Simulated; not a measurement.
# Collinear magnetic orders of AlFe3C, part 2 of 2

A self-consistent run ends on one state, which hangs on the start. Several orders of AlFe3C are therefore started and their energies compared.

Plane-wave spin-polarised DFT; first run at PBEsol; each input names its own settings.

So far, largest site moment (μB): step 2 (order 1, typed as ferro +++) 1.01; step 3 (order 2, typed as ferri ++−) 1.01; step 4 (run 3 (antiferro q=(0,1/2,1/2) +−+−+−)) 1.20; step 5 (start 4: antiferro q=(1/2,1/2,1/2) +−+−+−) 0.791.

## Step 6: Order 5, typed as antiferro q=(0,0,1/2) +−+−−+

Level of this step: PBEsol; plane-wave spin-polarised DFT, collinear, default PAW files, self-consistent single point.

This order needs a doubled cell of 10 atoms.

This run holds the same structure in another cell (a 7.580 → 3.790 Å, b 5.360 → 3.790 Å, c 5.360 → 7.580 Å, α 60.0 → 90.0°, β 45.0 → 90.0°, γ 45.0 → 90.0°).

Input file input.yaml:

```yaml
crystal:
  lattice:
    - [3.78977536, 0.0, 0.0]
    - [0.0, 3.78977536, 0.0]
    - [0.0, 0.0, 7.57955072]
  atoms:
    - { symbol: Al, position: [0.0, 0.0, 0.0] }
    - { symbol: Al, position: [0.0, 0.0, 0.5] }
    - { symbol: Fe, position: [0.0, 0.5, 0.25], spin: 2.8 }
    - { symbol: Fe, position: [0.0, 0.5, 0.75], spin: -2.8 }
    - { symbol: Fe, position: [0.5, 0.5, 0.0], spin: 2.8 }
    - { symbol: Fe, position: [0.5, 0.5, 0.5], spin: -2.8 }
    - { symbol: Fe, position: [0.5, 0.0, 0.25], spin: -2.8 }
    - { symbol: Fe, position: [0.5, 0.0, 0.75], spin: 2.8 }
    - { symbol: C, position: [0.5, 0.5, 0.25] }
    - { symbol: C, position: [0.5, 0.5, 0.75] }
magnetization:
  spin_polarized: true
kpoints:
  mp_grid: { grid: [10, 10, 5] }
hamiltonian:
  xc: pbesol
scf:
  occupations: { method: fermi_dirac, width: 0.1 }
  lower_state_search: "off"
checkpoint:
  write: ground.run
  compress: false
  write_wavefunctions: false
  write_every: 100000
```

On the command line:

```sh
> dft run input.yaml --threads 4 --pin off --max-ram 8192MiB --backend cpu --events-out ev --progress --plain --runs-dir out
```

Numbers of over 12 decimals in the logs are rounded to 6 here.

The log of the run:

```text
[...]
Crystal: 10 atoms, lattice volume = 108.861 Å³
Basis set: ecut = 420 eV, 2089 PW (Γ)
Bands: 77, of which v1, the nominal top of the filled ones, is band 55 counted from 1 (54 counted from 0)
Symmetry: 8 space group operations
[...]
k-points: 63 of 500 (time reversal used)
[...]
Starting moments: Σ|m| = 16.8 μB on 6 of 10 sites
[...]
Free energy (F): -28237.703327 eV
[...]
Internal energy: -28237.350379 eV  (E = F + TS)
E sigma→0 (E₀):  -28237.526853 eV
Entropy (-TS):   -0.352948 eV (-35.295 meV/atom)
Fermi energy:    15.209351 eV
[...]
[key lines of the parts left out:]
SCF converged after 26 iterations
Magnetization: 0.0000 μB (55.0000 up, 55.0000 down)
```

It took 23 s on 4 threads of Intel Xeon 6975P-C (Granite Rapids), shared host; peak memory 0.93 GiB; 88 s of CPU time.

The run ends antiferromagnetic, with moments up to 0.871 μB, 11.6 meV an atom above the first run in free energy.

## Step 7: Order 6, typed as antiferro q=(0,0,1/2) +−+−+−

The cell is doubled to 10 atoms to hold this order.

input.yaml: that of step 6 with these lines changed.

```diff
@@ -12,4 +12,4 @@
     - { symbol: Fe, position: [0.5, 0.5, 0.5], spin: -2.8 }
-    - { symbol: Fe, position: [0.5, 0.0, 0.25], spin: -2.8 }
-    - { symbol: Fe, position: [0.5, 0.0, 0.75], spin: 2.8 }
+    - { symbol: Fe, position: [0.5, 0.0, 0.25], spin: 2.8 }
+    - { symbol: Fe, position: [0.5, 0.0, 0.75], spin: -2.8 }
     - { symbol: C, position: [0.5, 0.5, 0.25] }
```

The log of the run:

```text
[...]
Crystal: 10 atoms, lattice volume = 108.861 Å³
Basis set: ecut = 420 eV, 2089 PW (Γ)
Bands: 77, of which v1, the nominal top of the filled ones, is band 55 counted from 1 (54 counted from 0)
Symmetry: 8 space group operations
[...]
k-points: 63 of 500 (time reversal used)
[...]
Starting moments: Σ|m| = 16.8 μB on 6 of 10 sites
[...]
Free energy (F): -28237.706956 eV
[...]
Internal energy: -28237.322452 eV  (E = F + TS)
E sigma→0 (E₀):  -28237.514704 eV
Entropy (-TS):   -0.384503 eV (-38.450 meV/atom)
Fermi energy:    15.235995 eV
[...]
[key lines of the parts left out:]
SCF converged after 28 iterations
Magnetization: 0.0000 μB (55.0000 up, 55.0000 down)
```

Elapsed: 29 s, on 4 threads; peak memory 0.93 GiB.

The run ends antiferromagnetic, with moments up to 1.04 μB, 11.2 meV an atom above the first run in free energy.

## Step 8: Energies of the orders

Lowest of the starts tried; no proof of the ground state; «order kept» is no where a typed moment turned over or fell under 0.15 μB. Ranking, by row:

```csv
typed order,final state,order kept,energy over the lowest (meV an atom),energy (meV a magnetic atom),largest moment (μB),net moment (μB a cell),atoms
ferro +++,ferromagnetic,yes,0,0,1.009,3.03,5
ferri ++-,ferromagnetic,no,0,0,1.009,3.03,5
"antiferro q=(0,1/2,1/2) +-+-+-",antiferromagnetic,yes,9.892,16.49,1.196,0,10
"antiferro q=(0,0,1/2) +-+-+-",antiferromagnetic,yes,11.22,18.69,1.039,0,10
"antiferro q=(0,0,1/2) +-+--+",antiferromagnetic,yes,11.58,19.3,0.871,0,10
"antiferro q=(1/2,1/2,1/2) +-+-+-",antiferromagnetic,yes,16.47,27.45,0.791,0,10
```

## Step 9: Check by the couplings

Couplings from a run on the lowest state (constrained moments), the nearest shells, then any above a tenth of the largest J:

```csv
pair,distance (Å),mean J (meV),range within the shell (meV)
Fe–Fe,2.68,4.72,0
Fe–Fe,3.79,-0.639,0.45
Fe–Fe,4.64,0.270,0
Fe–Fe,5.36,-1.04,2.2
Fe–Fe,5.99,0.0778,0
Fe–Fe,6.56,0.0174,0
Fe–Fe,7.09,0.142,0
Fe–Fe,7.58,-0.110,0.31
```

With E = −Σ J e·e over ordered pairs, summed pair by pair out to 8.04 Å, the orders cost (meV a magnetic atom):

```csv
typed order,self-consistent,from the couplings
ferro +++,0.0,0.0
"antiferro q=(0,1/2,1/2) +-+-+-",16.5,24.2
"antiferro q=(0,0,1/2) +-+-+-",18.7,17.6
"antiferro q=(0,0,1/2) +-+--+",19.3,36.5
"antiferro q=(1/2,1/2,1/2) +-+-+-",27.5,38.6
```

## Step 10: What came out

| Quantity | Value |
| --- | --- |
| lowest state found | ferromagnetic (typed ferro +++) |
| largest site moment in that state | 1.01 μB |
| net moment a cell in that state | 3.03 μB |
| next state | antiferromagnetic, 16.5 meV a magnetic atom higher |

In words: Of the runs that finished, the ferromagnetic state from the start «ferro +++» lies lowest, with moments up to 1.01 μB, 16 meV a magnetic atom below the next, an antiferromagnetic state. 1 of 6 starts lost or turned typed moments, so their energies belong to the state reached, not the one typed. The couplings rank the orders otherwise than the self-consistent runs; why was not tested. These are free energies at a smearing of 0.1 eV; extrapolated to zero width the step to the next state is 20.9 meV a magnetic atom.

Caveats: Only free energies at a smearing of 0.1 eV are compared; with states at the Fermi level the differences shift at zero width. Only 5 distinct collinear end states were compared; further patterns, canted and longer-period orders are not in the ranking. The cell is a computed entry of a database, at its computed volume; whether it is the phase that this substance takes at low temperature was not checked, so the results belong to this structure alone. The program's own search for lower states was off in the run that this rests on.

[Logs and program files are shortened in this print: banners, set-up blocks, solver, clock and traceback lines can be left out without a mark of their own.]

[Logs are printed without paths, hosts, clocks, repeated set-up lines and the standing remarks that a program may print on its own settings, such as how far it seeks lower states.]

[Hosts, paths, dates, database ids (printed as entryN), source tags and the programs' standing remarks are cut or masked in the printed files.]

[Where a cell is said to come from a database of computed structures, the database is the Materials Project.]
